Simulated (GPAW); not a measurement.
## Optical response of Mg2Ge

Aim: the dielectric function of Mg2Ge, and the optical constants that follow from it. The cell comes from an older database entry, whose edges can differ from later determinations, mostly by under a per cent.

Method: DFT, RPBE, plane-wave PAW (GPAW data sets), scalar-relativistic, RPA, optical limit, in GPAW 26.7.0.

The database entry behind the starting cell differs from later determinations by our own check (0.1 to 0.3 % short, probably kX units), so it need not match the best structure at ambient conditions.

### 1. Set-up

Symmetry: Fm-3m, No. 225, cubic system. Conventional cell: a = 6.378 Å, b = 6.378 Å, c = 6.378 Å, α = 90.00°, β = 90.00°, γ = 90.00°. Ge has 8 Mg at 2.76 Å nearest. Nearest to Mg lie 4 Ge at 2.76 Å. Farther neighbours are not listed.

Coordinates:

```
Ge Mg
1.0
     0.00000    3.18900    3.18900
     3.18900    0.00000    3.18900
     3.18900    3.18900    0.00000
Ge Mg
1 2
Direct
  0.00000 0.00000 0.00000
  0.75000 0.75000 0.75000
  0.25000 0.25000 0.25000
```

### 2. Ground state

First the ground state: is it a metal or has it a gap?

This step: DFT, RPBE, plane-wave PAW (GPAW data sets), scalar-relativistic, ground state (GPAW 26.7.0).

gs.py

```python
from ase import Atoms
from ase.dft.bandgap import bandgap
from gpaw import GPAW, PW, FermiDirac

atoms = Atoms(['Ge', 'Mg', 'Mg'],
              cell=[[0.00000000, 3.18900000, 3.18900000],
                    [3.18900000, 0.00000000, 3.18900000],
                    [3.18900000, 3.18900000, 0.00000000]],
              scaled_positions=[[0.00000000, 0.00000000, 0.00000000],
                                [0.75000000, 0.75000000, 0.75000000],
                                [0.25000000, 0.25000000, 0.25000000]],
              pbc=[True, True, True])
atoms.calc = GPAW(mode=PW(500), xc='RPBE', kpts={'size': (6, 6, 6), 'gamma': True},
                  occupations=FermiDirac(0.05), maxiter=150, txt='gs.txt')
print('energy (eV)', atoms.get_potential_energy())
print('Fermi level (eV)', atoms.calc.get_fermi_level())
print('valence electrons', atoms.calc.get_number_of_electrons())
print('gap (eV)', bandgap(atoms.calc, output=None)[0])
print('direct gap (eV)', bandgap(atoms.calc, direct=True, output=None)[0])
atoms.calc.write('gs.gpw')
```

Command:

```
> OMP_NUM_THREADS=1 python gs.py
```

Numbers of over 12 decimals in the logs are rounded to 6 here.

What it wrote:

```text
__  _  _
 | _ |_)|_||  |
 |__||  | ||/\| - 26.7.0

Versions:
  Python: 3.12.14
  ASE:    3.29.0
  Numpy:  2.5.5
  Scipy:  1.18.1
  Libxc:  7.0.0

Input parameters:
  mode=PW(ecut=500.0),
  kpts=MonkhorstPack(size=(6, 6, 6), gamma=True),
  maxiter=150,
  occupations=Occupations(name='fermi-dirac', width=0.05, fixmagmom=False),
  xc=XC(name='RPBE')

Diagonalizing LCAO Hamiltonian
Converting LCAO to pw mode

                      Mg

            Mg

       Ge

Atoms  # Å, Bohr magnetons
|   | symbol |        x |        y |        z |    initial magnetic moments |
| 0 |     Ge | 0.000000 | 0.000000 | 0.000000 | ( 0.0000,  0.0000,  0.0000) |
| 1 |     Mg | 4.783500 | 4.783500 | 4.783500 | ( 0.0000,  0.0000,  0.0000) |
| 2 |     Mg | 1.594500 | 1.594500 | 1.594500 | ( 0.0000,  0.0000,  0.0000) |

Unit cell  # Å
| periodic |        x |        y |        z |  lengths |    angles |
|      yes | 0.000000 | 3.189000 | 3.189000 | 4.509927 | 60.000000 |
|      yes | 3.189000 | 0.000000 | 3.189000 | 4.509927 | 60.000000 |
|      yes | 3.189000 | 3.189000 | 0.000000 | 4.509927 | 60.000000 |

Number of symmetries: 48
Symmetry operations  # r_c * U_cc + t_c -> r_c
|    | kind |            matrix            |
|  0 |  σ   |  1, 0, 0,  1, 0,-1,  1,-1, 0 |
|  1 |  C2  |  1, 0, 0,  1,-1, 0,  1, 0,-1 |
|  2 |  E   |  1, 0, 0,  0, 1, 0,  0, 0, 1 |
|  3 |  σ   |  1, 0, 0,  0, 0, 1,  0, 1, 0 |
|  4 |  C4  |  1, 0,-1,  1, 0, 0,  1,-1, 0 |
|  5 |  S6  |  1, 0,-1,  1,-1, 0,  1, 0, 0 |
|  6 |  σ   |  1, 0,-1,  0, 1,-1,  0, 0,-1 |
|  7 |  C3  |  1, 0,-1,  0, 0,-1,  0, 1,-1 |
|  8 |  S6  |  1,-1, 0,  1, 0, 0,  1, 0,-1 |
|  9 |  C4  |  1,-1, 0,  1, 0,-1,  1, 0, 0 |
| 10 |  C3  |  1,-1, 0,  0,-1, 1,  0,-1, 0 |
| 11 |  σ   |  1,-1, 0,  0,-1, 0,  0,-1, 1 |
| 12 |  σ   |  0, 1, 0,  1, 0, 0,  0, 0, 1 |
| 13 |  C4  |  0, 1, 0,  0, 1,-1, -1, 1, 0 |
| 14 |  C3  |  0, 1, 0,  0, 0, 1,  1, 0, 0 |
| 15 |  S6  |  0, 1, 0, -1, 1, 0,  0, 1,-1 |
| 16 |  C2  |  0, 1,-1,  1, 0,-1,  0, 0,-1 |
| 17 |  σ   |  0, 1,-1,  0, 1, 0, -1, 1, 0 |
| 18 |  S4  |  0, 1,-1,  0, 0,-1,  1, 0,-1 |
| 19 |  C4  |  0, 1,-1, -1, 1, 0,  0, 1, 0 |
| 20 |  C3  |  0, 0, 1,  1, 0, 0,  0, 1, 0 |
| 21 |  σ   |  0, 0, 1,  0, 1, 0,  1, 0, 0 |
| 22 |  S6  |  0, 0, 1,  0,-1, 1, -1, 0, 1 |
| 23 |  C4  |  0, 0, 1, -1, 0, 1,  0,-1, 1 |
| 24 |  S4  |  0, 0,-1,  1, 0,-1,  0, 1,-1 |
| 25 |  C3  |  0, 0,-1,  0, 1,-1,  1, 0,-1 |
| 26 |  C2  |  0, 0,-1,  0,-1, 0, -1, 0, 0 |
| 27 |  S6  |  0, 0,-1, -1, 0, 0,  0,-1, 0 |
| 28 |  S4  |  0,-1, 1,  1,-1, 0,  0,-1, 0 |
| 29 |  C4  |  0,-1, 1,  0, 0, 1, -1, 0, 1 |
| 30 |  C2  |  0,-1, 1,  0,-1, 0,  1,-1, 0 |
| 31 |  σ   |  0,-1, 1, -1, 0, 1,  0, 0, 1 |
| 32 |  C3  |  0,-1, 0,  1,-1, 0,  0,-1, 1 |
| 33 |  S6  |  0,-1, 0,  0, 0,-1, -1, 0, 0 |
| 34 |  S4  |  0,-1, 0,  0,-1, 1,  1,-1, 0 |
| 35 |  C2  |  0,-1, 0, -1, 0, 0,  0, 0,-1 |
| 36 |  C2  | -1, 1, 0,  0, 1, 0,  0, 1,-1 |
| 37 |  S6  | -1, 1, 0,  0, 1,-1,  0, 1, 0 |
| 38 |  S4  | -1, 1, 0, -1, 0, 1, -1, 0, 0 |
| 39 |  C3  | -1, 1, 0, -1, 0, 0, -1, 0, 1 |
| 40 |  S6  | -1, 0, 1,  0, 0, 1,  0,-1, 1 |
| 41 |  C2  | -1, 0, 1,  0,-1, 1,  0, 0, 1 |
| 42 |  C3  | -1, 0, 1, -1, 1, 0, -1, 0, 0 |
| 43 |  S4  | -1, 0, 1, -1, 0, 0, -1, 1, 0 |
| 44 |  C2  | -1, 0, 0,  0, 0,-1,  0,-1, 0 |
| 45 |  i   | -1, 0, 0,  0,-1, 0,  0, 0,-1 |
| 46 |  σ   | -1, 0, 0, -1, 1, 0, -1, 0, 1 |
| 47 |  C2  | -1, 0, 0, -1, 0, 1, -1, 1, 0 |

BZ-sampling:
  Number of BZ points: 216
  Number of IBZ points: 16

  Monkhorst-Pack size: [6, 6, 6]
  Monkhorst-Pack shift: [0.083333, 0.083333, 0.083333]

K-points  # in reciprocal-cell coordinates
|     |                                coordinates |     weight |
|   0 | (  0.00000000,   0.00000000,   0.00000000) | 0.00462963 |
|   1 | (  0.16666667,   0.16666667,   0.00000000) | 0.02777778 |
|   2 | (  0.16666667,   0.16666667,   0.16666667) | 0.03703704 |
|   3 | (  0.33333333,   0.16666667,   0.16666667) | 0.05555556 |
|   4 | (  0.33333333,   0.33333333,  -0.33333333) | 0.05555556 |
|   5 | (  0.33333333,   0.33333333,   0.00000000) | 0.02777778 |
|   6 | (  0.33333333,   0.33333333,   0.16666667) | 0.11111111 |
|   7 | (  0.33333333,   0.33333333,   0.33333333) | 0.03703704 |
|   8 | (  0.50000000,   0.33333333,  -0.33333333) | 0.11111111 |
|   9 | (  0.50000000,   0.33333333,  -0.16666667) | 0.05555556 |
| ... |                                            |            |
|  15 | (  0.50000000,   0.50000000,   0.50000000) | 0.01851852 |

Plane wave coefficients: 1676
Cutoff: 500.0 eV

Spin-components: 1 (collinear spins)
Bands:           19
Projectors:      15
Spin-degeneracy: 2
Datatype:        complex128

Parallelization:
  kpt:    1
  domain: 1
  band:   1

Density:
  Valence electrons: 24.0
  Components: 1
  Grid points: [24 24 24]
  Charge: 0.0  # |e|

Potential:
  Grid points: [24 24 24]

species:
  Ge:
    name:    Germanium
    id:
    Z:       32.0
    valence: 4
    core:    28
    charge:  0.0  # [|e|]
    compensation charges:
      type: gauss
      rc: 0.32  # [Å]
      lmax: 2
    cutoffs:
      filter: 1.77  # [Å]
      core: 3.42  # [Å]
    projectors
    | kind |    occ | energy [eV] | rcut [Å] |
    |   4s |  2.000 |     -11.662 |    1.005 |
    |   4p |  2.000 |      -3.859 |    1.005 |
    |    s |        |      15.549 |    1.005 |
    |    p |        |      23.352 |    1.005 |
    |    d |        |       0.000 |    1.005 |

    Using partial waves for Ge as LCAO basis

  Mg:
    name:    Magnesium
    id:
    Z:       12.0
    valence: 10
    core:    2
    charge:  0.0  # [|e|]
    compensation charges:
      type: gauss
      rc: 0.33  # [Å]
      lmax: 2
    cutoffs:
      filter: 1.86  # [Å]
      core: 0.54  # [Å]
    projectors
    | kind |    occ | energy [eV] | rcut [Å] |
    |   2s |  2.000 |     -80.012 |    1.090 |
    |   3s |  2.000 |      -4.684 |    1.090 |
    |   2p |  6.000 |     -46.607 |    1.085 |
    |   3p |  0.000 |      -1.360 |    1.085 |
    |    d |        |       0.000 |    1.037 |

    Using partial waves for Mg as LCAO basis

Reference energy: -68008.979697  # eV

eigensolver:
  PPCG
  Converge bands: occupied
  niter=2

density mixing:
  MSR1-Mixer
  Pratt-step length: 0.05
  Maximum mixing coefficient: 0.75
  Old densities: 10
  SVD Regularization: 0.005
  Good broyden scale: 1.0
  Trust region scale: 1.0
  Backstep threshold: 4.0
  History deletion threshold: 6.0
  Fourier metric: weight=20.0, sigma=0.015

occupation numbers:
  Fermi-Dirac:
    width: 0.0500  # eV

poisson solver:
  ecut: 4000.0  # eV

xc functional:
  name: RPBE with 2 nearest neighbor stencil

convergence criteria:
- Maximum [total energy] change in last 3 cyles: 0.0005 eV / valence electron
- Maximum integral of absolute [dens]ity change: 0.0001 electrons / valence electron
- Maximum integral of absolute [eigenst]ate change: 4e-08 eV^2 / valence electron
maximum number of iterations: 150

SCF iterations
|iter     |      energy | eigst |  dens |
|iter:   1||   -8.017931 | +0.51 |       |
|iter:   2||   -7.965780 | -1.69 | -1.17 |
|iter:   3||   -7.753817 | -1.45 | -1.21 |
|iter:   4||   -7.758792 | -2.27 | -1.86 |
|iter:   5||   -7.759635c| -3.14 | -2.36 |
|iter:   6||   -7.759650c| -4.30 | -3.42 |
|iter:   7||   -7.759653c| -5.31 | -3.88 |
|iter:   8||   -7.759653c| -5.76 | -4.89c|
|iter:   9||   -7.759653c| -6.94 | -5.43c|
|iter:  10||   -7.759653c| -7.30 | -6.43c|
|iter:  11||   -7.759653c| -8.50c| -6.97c|

Converged in 11 steps
SCF loop duration: 9.942 s (0.904 s/step)
Energy contributions relative to reference atoms: (reference = -68008.979697)

Energy contributions:
  Kinetic:          13.189869
  Coulomb:          -8.552203
  Zero:              0.009295
  External:          0.000000
  Xc:              -12.405893
  Entropy:          -0.001442
  Spinorbit:         0.000000
  ----------------------------
  Free energy:      -7.760374
  Extrapolated:     -7.759653

dipole moment: (-20.732413, -20.732413, -20.732413)  # |e|*Ang

Fermi level: 4.725
Eigenvalues  # (at kpt = [0.000, 0.000, 0.000])
| band index |      eig [eV] | occ [0-2] |
|          0 |       -71.706 |     2.000 |
|        ... |               |           |
|          4 |       -38.302 |     2.000 |
|          5 |       -38.288 |     2.000 |
|          6 |       -38.288 |     2.000 |
|          7 |       -38.288 |     2.000 |
|          8 |        -5.069 |     2.000 |
|          9 |         4.649 |     1.641 |
|         10 |         4.649 |     1.641 |
|         11 |         4.649 |     1.641 |
|         12 |         5.829 |     0.000 |
|         13 |         7.482 |     0.000 |
|         14 |         7.482 |     0.000 |
|         15 |         7.482 |     0.000 |
|         16 |        11.038 |     0.000 |
|         17 |        11.775 |     0.000 |
|         18 |        11.775 |     0.000 |

Gap: 0.148 eV
Transition (v -> c):
  (s=0, k=0, n=11, [0.00, 0.00, 0.00]) -> (s=0, k=12, n=12, [0.50, 0.50, 0.00])
Direct/indirect transitions are different
Direct gap: 1.180 eV
Transition at: (s=0, k=0, n=11, [0.00, 0.00, 0.00])

--- standard output ---
energy (eV) -7.759653
Fermi level (eV) 4.724971
valence electrons 24.0
gap (eV) 0.148489
direct gap (eV) 1.179841
```

It took 12 s on 1 thread of Arm Neoverse V1, shared host; peak memory 0.15 GiB.

Read-outs, printed or worked out from the files:

```
energy       : -7.760 eV
Fermi energy : 4.725 eV
electrons    : 24
```

The gap, 0.15 eV, is so small that the occupations stay smeared, and the carriers that the smearing makes get a Drude term.

### 3. Bands for the response

At the fixed density, many empty bands are solved on the mesh of the response, since the spectrum sums over them.

This step: DFT, RPBE, plane-wave PAW (GPAW data sets), scalar-relativistic, bands at fixed density (GPAW 26.7.0).

nscf.py

```python
from ase.dft.bandgap import bandgap
from gpaw import GPAW, FermiDirac

calc = GPAW('gs.gpw').fixed_density(kpts={'size': (12, 12, 12), 'gamma': True}, nbands=50, convergence={'bands': 44},
                                    occupations=FermiDirac(0.05), txt='nscf.txt')
print('gap (eV)', bandgap(calc, output=None)[0])
print('direct gap (eV)', bandgap(calc, direct=True, output=None)[0])
print('top band over the Fermi level (eV)', min(calc.get_eigenvalues(kpt=k)[43] for k in range(len(calc.get_ibz_k_points()))) - calc.get_fermi_level())
calc.write('full.gpw', mode='all')
```

Command:

```
> OMP_NUM_THREADS=1 python nscf.py
```

What it wrote:

```text
Diagonalizing LCAO Hamiltonian
Converting LCAO to pw mode
convergence criteria:
- Maximum integral of absolute [eigenst]ate change: 4e-08 eV^2 / valence electron
maximum number of iterations: 150

SCF iterations
|iter     |      energy | eigst |  dens |
|iter:   1||             | +3.72 |       |
|iter:   2||             | +2.52 |       |
|iter:   3||             | +1.99 |       |
|iter:   4||             | +1.16 |       |
|iter:   5||             | +0.44 |       |
|iter:   6||             | -0.49 |       |
|iter:   7||             | -1.20 |       |
|iter:   8||             | -2.11 |       |
|iter:   9||             | -2.87 |       |
|iter:  10||             | -3.77 |       |
|iter:  11||             | -4.52 |       |
|iter:  12||             | -5.39 |       |
|iter:  13||             | -6.18 |       |
|iter:  14||             | -7.04 |       |
|iter:  15||             | -7.57c|       |
SCF steps: 15
  __  _  _
 | _ |_)|_||  |
 |__||  | ||/\| - 26.7.0

Versions:
  Python: 3.12.14
  ASE:    3.29.0
  Numpy:  2.5.5
  Scipy:  1.18.1
  Libxc:  7.0.0

Input parameters:
  mode=PW(ecut=500.0),
  convergence={'bands': 44},
  gpts=array([24, 24, 24]),
  kpts=MonkhorstPack(size=(12, 12, 12), gamma=True),
  maxiter=150,
  nbands=50,
  occupations=Occupations(name='fermi-dirac', width=0.05, fixmagmom=False),
  parallel={},
  xc=XC(name='RPBE')

--- standard output ---
gap (eV) 0.148489
direct gap (eV) 1.179841
top band over the Fermi level (eV) 27.919651
```

Elapsed: 2.7 min, on 1 thread; peak memory 0.27 GiB.

(Part 1 of 2 ends here.)

[Machine, clock and banner lines and Python warnings are left out of the logs.]

[Logs are printed without paths, hosts, clocks, repeated set-up lines and the standing remarks that a program may print on its own settings, such as how far it seeks lower states.]

[Hosts, paths, dates, database ids (printed as entryN), source tags and the programs' standing remarks are cut or masked in the printed files.]
